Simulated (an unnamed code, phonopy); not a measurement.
## SiC (Moissanite 3C): B_T against temperature, fitted and tested on a withheld row

System: SiC (Moissanite 3C), 1 Si and 1 C in the cell, space group F-43m. Cell as run: a = 3.113, b = 3.113, c = 3.113 Å, angles 60.0, 60.0, 60.0°, 2 atoms. From the study “How SiC (Moissanite 3C, F-43m) expands on warming”.

Method: DFT RPBE, scalar-relativistic, plane waves, PAW (unnamed code).

Phonopy-qha, vinet fit of F(V) at each temperature.

The table, with one value held back:

| temperature (K) | B_T (GPa) |
| --- | --- |
| 100 | 201.37 |
| 150 | 201.24 |
| 200 | 200.98 |
| 250 | 200.59 |
| 300 | 200.11 |
| 350 | 199.55 |
| 400 | 198.96 |
| 450 | ? |
| 500 | 197.67 |
| 550 | 196.99 |
| 600 | 196.31 |
| 650 | 195.61 |
| 700 | 194.90 |
| 750 | 194.19 |
| 800 | 193.47 |
| 850 | 192.75 |
| 900 | 192.03 |
| 950 | 191.30 |
| 1000 | 190.56 |
| 1050 | 189.83 |
| 1100 | 189.09 |

Q: What B_T should the row at temperature = 450 K hold? Fit a suitable law to the other rows.

**Law.** Once most modes are excited, both the growth of the volume and the vibrations' own part of the curvature go almost in proportion to T, so B_T is close to a straight line. Only rows from 300 K up are used. In symbols, B_T = c0 + c1 τ, τ = T/100 K, with B_T in GPa.

**Fit.** Least squares on 16 rows: the means are 7.15625 for τ and 194.583 for the value; the sums about the means are Sxx = 95.3594 and Sxy = -132.696. So c1 = Sxy/Sxx = -1.3915 and c0 = 194.583 − c1 × 7.15625 = 204.541.

| temperature (K) | τ | computed | fit | computed − fit |
| --- | --- | --- | --- | --- |
| 300 | 3 | 200.11 | 200.367 | -0.256 |
| 350 | 3.5 | 199.55 | 199.671 | -0.121 |
| 400 | 4 | 198.96 | 198.975 | -0.015 |
| 500 | 5 | 197.67 | 197.583 | 0.087 |
| 550 | 5.5 | 196.99 | 196.888 | 0.102 |
| 600 | 6 | 196.31 | 196.192 | 0.118 |
| 650 | 6.5 | 195.61 | 195.496 | 0.114 |
| 700 | 7 | 194.90 | 194.800 | 0.100 |
| 750 | 7.5 | 194.19 | 194.105 | 0.085 |
| 800 | 8 | 193.47 | 193.409 | 0.061 |
| 850 | 8.5 | 192.75 | 192.713 | 0.037 |
| 900 | 9 | 192.03 | 192.017 | 0.013 |
| 950 | 9.5 | 191.30 | 191.322 | -0.022 |
| 1000 | 10 | 190.56 | 190.626 | -0.066 |
| 1050 | 10.5 | 189.83 | 189.930 | -0.100 |
| 1100 | 11 | 189.09 | 189.234 | -0.144 |

The modulus falls by 1.39 GPa for each 100 K, 0.69 % of its value at 300 K.

**Prediction.** At temperature = 450 K, τ = 4.5, so the law predicts 198.279 GPa. The computed value is 198.32 GPa, 0.041 above the prediction (under 0.1 % of it). The row lies between fitted rows, so this is an interpolation. The miss is smaller than the rms residual of the fit, 0.107.

Measured cost of this study's runs, whether or not they are used above (unnamed code, RPBE, SiC, 2 atoms), all on 4 threads of Arm Neoverse V2, shared host:

| run | k-mesh | cutoff | q-mesh | wall time |
| --- | --- | --- | --- | --- |
| SCF | 8×8×8 | 420 eV | – | 0.3 s |
| cell relaxation | 10×10×10 | 420 eV | – | 2.3 s |
| cell relaxation | 12×12×12 | 420 eV | – | 1 s |
| DFPT phonons and thermal expansion | 12×12×12 | 487.2 eV | 4×4×4 | 5.3 min |

[Hosts, paths, dates, database ids (printed as entryN), source tags and the programs' standing remarks are cut or masked in the printed files.]

[A step with changed settings may run another functional than the one named; its input shows which.]

[Pressures of single members of a volume series are the stress at the run's cutoff; with an incomplete basis they can lie off −dE/dV of the same runs, and they are not shown converged.]
